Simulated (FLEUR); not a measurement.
**LiVS2: which magnetic order is lowest**

Does LiVS2 prefer parallel or opposed moments?

Program: FLEUR MaX-R8.1. Level of theory: LDA (VWN) with U = 4.1 eV, J = 0.9 eV on V d; all-electron FLAPW, Dirac cores, scalar-relativistic bands. Results are calculated unless marked as measured.

## Step 1: The structure

Symmetry: P-3m1, No. 164, trigonal system. Conventional cell: a = 3.380 Å, b = 3.380 Å, c = 6.138 Å, α = 90.00°, β = 90.00°, γ = 120.00°. Nearest to Li lie 6 S at 2.54 Å. V has 6 S at 2.43 Å nearest. Nearest to S lie 3 V at 2.43 Å and 3 Li at 2.54 Å. Farther neighbours and most contacts between anions are not listed.

Structure file:

```cif
data_structure
_symmetry_space_group_name_H-M 'P-3m1'
_symmetry_Int_Tables_number 164
_cell_length_a 3.3803
_cell_length_b 3.3803
_cell_length_c 6.1381
_cell_angle_alpha 90.000
_cell_angle_beta 90.000
_cell_angle_gamma 120.000
_cell_volume 60.74
loop_
_atom_site_label
_atom_site_type_symbol
_atom_site_symmetry_multiplicity
_atom_site_Wyckoff_symbol
_atom_site_fract_x
_atom_site_fract_y
_atom_site_fract_z
_atom_site_occupancy
Li1 Li 1 b 0.00000 0.00000 0.50000 1
V1 V 1 a 0.00000 0.00000 0.00000 1
S1 S 2 d 0.33333 0.66667 0.23500 1
```

## Step 2: Start 1: ferro +

The parallel start comes first: it shows whether parallel moments hold. The U counters the self-interaction that shrinks the moments of a localised shell.

inpgen writes inp.xml from crystal.txt; cutoffs, mixing, functional, smearing and local orbitals are then set in the file. The k list default-1 (kpts.xml, not shown) is a Γ-centred 8×8×4 mesh; where the ranks do not divide the number of points, some are split in two of half the weight.

The input, inp.xml:

```
<?xml version="1.0" encoding="UTF-8" standalone="no"?>
<fleurInput fleurInputVersion="0.39">
   <comment>
      LiVS2
   </comment>
   <calculationSetup>
      <cutoffs Kmax="4.24" Gmax="12.7" GmaxXC="12.7" numbands="0"/>
      <scfLoop itmax="130" minDistance="0.0001" maxIterBroyd="15" imix="Anderson" alpha="0.05" precondParam="0.0" spinf="2.0" sdNocoIR="T"/>
      <coreElectrons ctail="T" frcor="F" kcrel="0" coretail_lmax="0"/>
      <xcFunctional name="vwn" relativisticCorrections="F"/>
      <magnetism jspins="2"/>
      <soc l_soc="F" theta="0.0" phi="0.0" spav="F"/>
      <expertModes spex="0" secvar="F"/>
      <geometryOptimization l_f="F" forcealpha="1.0" forcemix="BFGS" epsdisp="0.00001" epsforce="0.00001"/>
      <ldaU l_linMix="F" mixParam="0.05" spinf="1.0"/>
   </calculationSetup>
   <cell>
      <bzIntegration valenceElectrons="26.0" mode="hist" fermiSmearingEnergy="0.00293995">
         <kPointListSelection listName="default-1"/>
         <xi:include xmlns:xi="http://www.w3.org/2001/XInclude" href="kpts.xml"> </xi:include>
      </bzIntegration>
      <xi:include xmlns:xi="http://www.w3.org/2001/XInclude" href="sym.xml"> </xi:include>
      <bulkLattice scale="1.0">
         <bravaisMatrix>
            <row-1>    6.3878412189664822     0.0000000000000000     0.0000000000000000</row-1>
            <row-2>   -3.1939206094926900     5.5320327709778985     0.0000000000000000</row-2>
            <row-3>    0.0000000000000000     0.0000000000000000    11.5993279254072590</row-3>
         </bravaisMatrix>
      </bulkLattice>
   </cell>
   <atomSpecies>
      <species name="Lithium (Li)" element="Li" atomicNumber="3">
         <mtSphere radius="2.8" gridPoints="925" logIncrement="0.011"/>
         <atomicCutoffs lmax="10" lnonsphr="8"/>
         <electronConfig flipSpins="F">
            <coreConfig>(1s1/2)</coreConfig>
            <valenceConfig>(2s1/2)</valenceConfig>
            <stateOccupation state="(2s1/2)" spinUp="0.500000" spinDown="0.500000"/>
         </electronConfig>
         <energyParameters s="2" p="2" d="3" f="4"/>
      </species>
      <species name="Vanadium (2.002" element="V" atomicNumber="23">
         <mtSphere radius="2.71" gridPoints="895" logIncrement="0.014"/>
         <atomicCutoffs lmax="10" lnonsphr="8"/>
         <electronConfig flipSpins="F">
            <coreConfig>(1s1/2) (2s1/2) (2p1/2) (2p3/2)</coreConfig>
            <valenceConfig>(3s1/2) (3p1/2) (3p3/2) (4s1/2) (3d3/2) (3d5/2)</valenceConfig>
            <stateOccupation state="(3d3/2)" spinUp="0.701" spinDown="0.499"/>
            <stateOccupation state="(3d5/2)" spinUp="1.8" spinDown="0.0"/>
         </electronConfig>
         <energyParameters s="4" p="4" d="3" f="4"/>
         <ldaU l="2" U="4.1" J="0.9" l_amf="F"/>
         <lo type="SCLO" l="0" n="3" eDeriv="0"/>
         <lo type="SCLO" l="1" n="3" eDeriv="0"/>
      </species>
      <species name="Sulfur (S)" element="S" atomicNumber="16">
         <mtSphere radius="1.77" gridPoints="585" logIncrement="0.02"/>
         <atomicCutoffs lmax="6" lnonsphr="4"/>
         <electronConfig flipSpins="F">
            <coreConfig>(1s1/2) (2s1/2) (2p1/2) (2p3/2)</coreConfig>
            <valenceConfig>(3s1/2) (3p1/2) (3p3/2)</valenceConfig>
            <stateOccupation state="(3p1/2)" spinUp="0.666667" spinDown="0.666667"/>
            <stateOccupation state="(3p3/2)" spinUp="1.333333" spinDown="1.333333"/>
         </electronConfig>
         <energyParameters s="3" p="3" d="3" f="4"/>
      </species>
   </atomSpecies>
   <atomGroups>
      <atomGroup species="Lithium (Li)">
         <relPos label="                   1">.0000000000 .0000000000 1.000/2.000</relPos>
         <force calculate="T" relaxXYZ="TTT"/>
      </atomGroup>
      <atomGroup species="Vanadium (2.002">
         <relPos label="                   2">.0000000000 .0000000000 .0000000000</relPos>
         <force calculate="T" relaxXYZ="TTT"/>
      </atomGroup>
      <atomGroup species="Sulfur (S)">
         <relPos label="                   3">1.000/3.000 -1.000/3.000 .2350000000</relPos>
         <relPos label="                   4">-1.000/3.000 1.000/3.000 -.2350000000</relPos>
         <force calculate="T" relaxXYZ="TTT"/>
      </atomGroup>
   </atomGroups>
   <output dos="F" band="F" slice="F">
      <bandDOS minEnergy="-.5*Htr" maxEnergy="0.5*Htr" sigma="0.015" storeEVData="T"/>
      <plotting iplot="0" polar="F">
         <plot TwoD="T" vec1="  1.0  0.0  0.0" vec2="  0.0  1.0  0.0" vec3="  0.0  0.0  1.0" zero="  0.0  0.0  0.0" file="plot"/>
      </plotting>
      <moessbauerParams electricFieldGradient="F" isomerShift="F" coreHyperfine="F" valenceHyperfine="F"/>
   </output>
</fleurInput>
```

The input, crystal.txt:

```
LiVS2
&input film=F cartesian=F /
3.38029999999  0.00000000000  0.00000000000
-1.69015000000  2.92742567241  0.00000000000
0.00000000000  0.00000000000  6.13810000000
1.8897261246
1.0 1.0 1.0

4
3 0.00000000000  0.00000000000  0.50000000000
23 0.00000000000  0.00000000000  0.00000000000 : 2.002
16 0.33333333333  0.66666666667  0.23500000000
16 0.66666666667  0.33333333333  0.76500000000

&kpt div1=8 div2=8 div3=4 gamma=T /
```

Started as:

```bash
> OMP_NUM_THREADS=1 inpgen -f crystal.txt > inpgen.log  # inp.xml is then edited as shown
> OMP_NUM_THREADS=1 mpirun -n 4 fleur_MPI > fleur.log
```

The program printed:

```text
Welcome to FLEUR        (www.flapw.de)
      MaX-Release 8.1          (www.max-centre.eu)

 ========== k-point set info ==========
 Selected k-point list: default-1
 k-point list type: mesh
 0 x 0 x 0
 Number of k points: 36

 ------------Calculation Setup---------------------------
 Number of MPI-tasks      :            4
 Number of PE/node        :            4
 Number of OMP-threads    :            1
 k-points in parallel     :            4
 pe's per k-point         :            1
 No of k-point loops      :            9
 Eigenvalue solver        :       lapack
 Number of basis functions:          592
 Approximate size of matrices (H+S) per k-point:         0.005 GB
 --------------------------------------------------------
 no density matrix found ... skipping LDA+U
Nuclear radius smaller than smallest radial mesh point for atom type 1 -- skipping its core isomer shift
 Reset of history
 Iteration:     1   Distance:      10.35997710 me/bohr^3
Nuclear radius smaller than smallest radial mesh point for atom type 1 -- skipping its core isomer shift
 Iteration:     2   Distance:      10.19582958 me/bohr^3
Nuclear radius smaller than smallest radial mesh point for atom type 1 -- skipping its core isomer shift
 Iteration:     3   Distance:       9.06169188 me/bohr^3
Nuclear radius smaller than smallest radial mesh point for atom type 1 -- skipping its core isomer shift
 Iteration:     4   Distance:       6.88633835 me/bohr^3
Nuclear radius smaller than smallest radial mesh point for atom type 1 -- skipping its core isomer shift
 Iteration:     5   Distance:       5.92381951 me/bohr^3
Nuclear radius smaller than smallest radial mesh point for atom type 1 -- skipping its core isomer shift
 Iteration:     6   Distance:       5.38637872 me/bohr^3
Nuclear radius smaller than smallest radial mesh point for atom type 1 -- skipping its core isomer shift
 Iteration:     7   Distance:       4.43950160 me/bohr^3
Nuclear radius smaller than smallest radial mesh point for atom type 1 -- skipping its core isomer shift
 Iteration:     8   Distance:       7.34956221 me/bohr^3
Nuclear radius smaller than smallest radial mesh point for atom type 1 -- skipping its core isomer shift
 Iteration:     9   Distance:       7.37624999 me/bohr^3
Nuclear radius smaller than smallest radial mesh point for atom type 1 -- skipping its core isomer shift
 Iteration:    10   Distance:       6.81704309 me/bohr^3
Nuclear radius smaller than smallest radial mesh point for atom type 1 -- skipping its core isomer shift
 Iteration:    11   Distance:       6.64369733 me/bohr^3
Nuclear radius smaller than smallest radial mesh point for atom type 1 -- skipping its core isomer shift
 Iteration:    12   Distance:       2.49494514 me/bohr^3
Nuclear radius smaller than smallest radial mesh point for atom type 1 -- skipping its core isomer shift
 Iteration:    13   Distance:       1.52154173 me/bohr^3
Nuclear radius smaller than smallest radial mesh point for atom type 1 -- skipping its core isomer shift
 Iteration:    14   Distance:       1.40910968 me/bohr^3
Nuclear radius smaller than smallest radial mesh point for atom type 1 -- skipping its core isomer shift
 Iteration:    15   Distance:       1.01030106 me/bohr^3
Nuclear radius smaller than smallest radial mesh point for atom type 1 -- skipping its core isomer shift
 Iteration:    16   Distance:       0.32597459 me/bohr^3
Nuclear radius smaller than smallest radial mesh point for atom type 1 -- skipping its core isomer shift
 Iteration:    17   Distance:       0.31117506 me/bohr^3
Nuclear radius smaller than smallest radial mesh point for atom type 1 -- skipping its core isomer shift
 Iteration:    18   Distance:       0.19349422 me/bohr^3
Nuclear radius smaller than smallest radial mesh point for atom type 1 -- skipping its core isomer shift
 Iteration:    19   Distance:       0.12289749 me/bohr^3
Nuclear radius smaller than smallest radial mesh point for atom type 1 -- skipping its core isomer shift
 Iteration:    20   Distance:       0.05184275 me/bohr^3
Nuclear radius smaller than smallest radial mesh point for atom type 1 -- skipping its core isomer shift
 Iteration:    21   Distance:       0.05193913 me/bohr^3
Nuclear radius smaller than smallest radial mesh point for atom type 1 -- skipping its core isomer shift
 Iteration:    22   Distance:       0.02035602 me/bohr^3
Nuclear radius smaller than smallest radial mesh point for atom type 1 -- skipping its core isomer shift
 Iteration:    23   Distance:       0.00929887 me/bohr^3
Nuclear radius smaller than smallest radial mesh point for atom type 1 -- skipping its core isomer shift
 Iteration:    24   Distance:       0.00592506 me/bohr^3
Nuclear radius smaller than smallest radial mesh point for atom type 1 -- skipping its core isomer shift
 Iteration:    25   Distance:       0.00140963 me/bohr^3
Nuclear radius smaller than smallest radial mesh point for atom type 1 -- skipping its core isomer shift
 Iteration:    26   Distance:       0.00145789 me/bohr^3
Nuclear radius smaller than smallest radial mesh point for atom type 1 -- skipping its core isomer shift
 Iteration:    27   Distance:       0.00023876 me/bohr^3
Nuclear radius smaller than smallest radial mesh point for atom type 1 -- skipping its core isomer shift
 Iteration:    28   Distance:       0.00004222 me/bohr^3

 ********************************************************************
 Run finished successfully
 Stop message:
   all done
 ********************************************************************

--- out.xml (last complete iteration) ---
<iteration numberForCurrentRun="   28" overallNumber="   28">
         [... left out ...]
         <bandgap value="0.4130787668" units="eV"/>
         <sumValenceSingleParticleEnergies value="-9.7673420269" units="Htr"/>
         <FermiEnergy value="0.2641800885" units="Htr"/>
         <valenceDensity>
            <mtCharges spin="1">
               <mtCharge atomType="1" total="0.6296206" s="0.1441596" p="0.3060745" d="0.1269933" f="0.0371047"/>
               <mtCharge atomType="2" total="7.2061424" s="1.2104871" p="3.3123866" d="2.6027962" f="0.0622936"/>
               <mtCharge atomType="3" total="1.5695646" s="0.5626402" p="0.9929638" d="0.0129586" f="0.0008577"/>
            </mtCharges>
            <mtCharges spin="2">
               <mtCharge atomType="1" total="0.6142436" s="0.1452189" p="0.2967374" d="0.1213131" f="0.0363602"/>
               <mtCharge atomType="2" total="5.3187988" s="1.1943915" p="3.2945562" d="0.7532122" f="0.0579744"/>
               <mtCharge atomType="3" total="1.5710891" s="0.5633015" p="0.9996721" d="0.0077046" f="0.0003510"/>
            </mtCharges>
            <spinDependentCharge spin="1" total="14.0001856" interstitial="3.0252934" mtSpheres="10.9748922"/>
            <spinDependentCharge spin="2" total="11.9998144" interstitial="2.9245938" mtSpheres="9.0752207"/>
            <totalCharge value="26.0000000000"/>
         </valenceDensity>
         [... left out ...]
         <allElectronCharges>
            <spinDependentCharge spin="1" total="30.0001855" interstitial="3.0267753" mtSpheres="26.9734103"/>
            <spinDependentCharge spin="2" total="27.9998144" interstitial="2.9260747" mtSpheres="25.0737397"/>
            <totalCharge value="57.9999999615"/>
         </allElectronCharges>
         <magneticMomentsInMTSpheres units="muBohr">
            <globalMagMoment atomType="1" vec="0.00000   0.00000   0.01538"/>
            <localMagMoment atomType="1" vec="0.00000   0.00000   0.01538"/>
            <globalMagMoment atomType="2" vec="0.00000   0.00000   1.88734"/>
            <localMagMoment atomType="2" vec="0.00000   0.00000   1.88734"/>
            <globalMagMoment atomType="3" vec="0.00000   0.00000  -0.00152"/>
            <localMagMoment atomType="3" vec="0.00000   0.00000  -0.00152"/>
         </magneticMomentsInMTSpheres>
         <moessbauerParams unitsHFF="kG" unitsIS="e/bohr^3" unitsEFG="Htr/bohr^2">
         </moessbauerParams>
         <totalEnergy value="    -1750.9322462715" units="Htr">
            <sumOfEigenvalues value="     -998.2183548205">
               <coreElectrons value="-988.4510127936"/>
               <valenceElectrons value="-9.7673420269"/>
            </sumOfEigenvalues>
            <densityCoulombPotentialIntegral value="-2636.7595091158"/>
            <densityEffectivePotentialIntegral value="-2761.3174958184"/>
            <chargeDenXCDenIntegral value="-94.2027131397"/>
            <FockExchangeEnergyValence value="0.0000000000"/>
            <FockExchangeEnergyCore value="0.0000000000"/>
            <atomTypeDependentContributions atomType="1">
               <electronNucleiInteractionDifferentMTs value="8.8177337482"/>
               <MadelungTerm value="-0.3724727807"/>
            </atomTypeDependentContributions>
            <atomTypeDependentContributions atomType="2">
               <electronNucleiInteractionDifferentMTs value="1129.3061022003"/>
               <MadelungTerm value="-4.9616862476"/>
            </atomTypeDependentContributions>
            <atomTypeDependentContributions atomType="3">
               <electronNucleiInteractionDifferentMTs value="932.1934919762"/>
               <MadelungTerm value="-25.9258175039"/>
            </atomTypeDependentContributions>
            <dftUCorrection value="-0.1283848850"/>
            <tkbTimesEntropy value="0.0000482618"/>
            <freeEnergy value="-1750.9322945333"/>
            <extrapolationTo0K value="-1750.9322704024"/>
         </totalEnergy>
         <ldaUDensityMatrix>
            <densityMatrixFor spin="1" atomType="2" uIndex="1" l="2" U="4.10000000" J="0.90000000">
               (+0.62820,+0.00000) (+0.00000,+0.00000) (+0.00000,+0.00000) (+0.00000,-0.28696) (+0.00000,+0.00000)
               (+0.00000,+0.00000) (+0.60558,+0.00000) (+0.00000,+0.00000) (+0.00000,+0.00000) (+0.00000,+0.28696)
               (+0.00000,+0.00000) (+0.00000,+0.00000) (+0.13524,+0.00000) (+0.00000,+0.00000) (+0.00000,+0.00000)
               (+0.00000,+0.28696) (+0.00000,+0.00000) (+0.00000,+0.00000) (+0.60558,+0.00000) (+0.00000,+0.00000)
               (+0.00000,+0.00000) (+0.00000,-0.28696) (+0.00000,+0.00000) (+0.00000,+0.00000) (+0.62820,+0.00000)
            </densityMatrixFor>
            <densityMatrixFor spin="2" atomType="2" uIndex="1" l="2" U="4.10000000" J="0.90000000">
               (+0.11924,+0.00000) (+0.00000,+0.00000) (+0.00000,+0.00000) (+0.00000,+0.10617) (+0.00000,+0.00000)
               (+0.00000,+0.00000) (+0.21821,+0.00000) (+0.00000,+0.00000) (+0.00000,+0.00000) (+0.00000,-0.10617)
               (+0.00000,+0.00000) (+0.00000,+0.00000) (+0.07832,+0.00000) (+0.00000,+0.00000) (+0.00000,+0.00000)
               (+0.00000,-0.10617) (+0.00000,+0.00000) (+0.00000,+0.00000) (+0.21821,+0.00000) (+0.00000,+0.00000)
               (+0.00000,+0.00000) (+0.00000,+0.10617) (+0.00000,+0.00000) (+0.00000,+0.00000) (+0.11924,+0.00000)
            </densityMatrixFor>
         </ldaUDensityMatrix>
         <ldaUDensityMatrixConvergence>
            <distance spin="1" distance="0.000002"/>
            <distance spin="2" distance="0.000002"/>
         </ldaUDensityMatrixConvergence>
         <densityConvergence units="me/bohr^3">
            <chargeDensity spin="1" distance="0.0000291576"/>
            <chargeDensity spin="2" distance="0.0000204185"/>
            <overallChargeDensity distance="0.0000422250"/>
            <spinDensity distance="0.0000274083"/>
         </densityConvergence>
      </iteration>
```

Wall time 66 s (4 MPI ranks of Arm Neoverse V1, shared host); peak memory 0.29 GiB; 4.4 min of CPU time.

Spin moment in the muffin-tin sphere by atom:

```csv
atom,spin moment in the muffin-tin sphere (μB)
Li1,0.02
V2,1.89
S3,0.00
S4,0.00
```

This step gave:

* free energy: -47645.2950 eV
* program's band gap on this mesh (in a metal only a level spacing): 0.4131 eV
* magnetization: 2.000 μB
* final state: ferromagnetic

After 28 cycles the largest moment stands at 1.89 μB.

(Continued in part 2 of 3.)

[Logs and program files are shortened in this print: banners, set-up blocks, solver, clock and traceback lines can be left out without a mark of their own.]

[Logs are printed without paths, hosts, clocks, repeated set-up lines and the standing remarks that a program may print on its own settings, such as how far it seeks lower states.]

[Hosts, paths, dates, database ids (printed as entryN), source tags and the programs' standing remarks are cut or masked in the printed files.]

[Where a cell is said to come from a database of computed structures, the database is the Materials Project.]
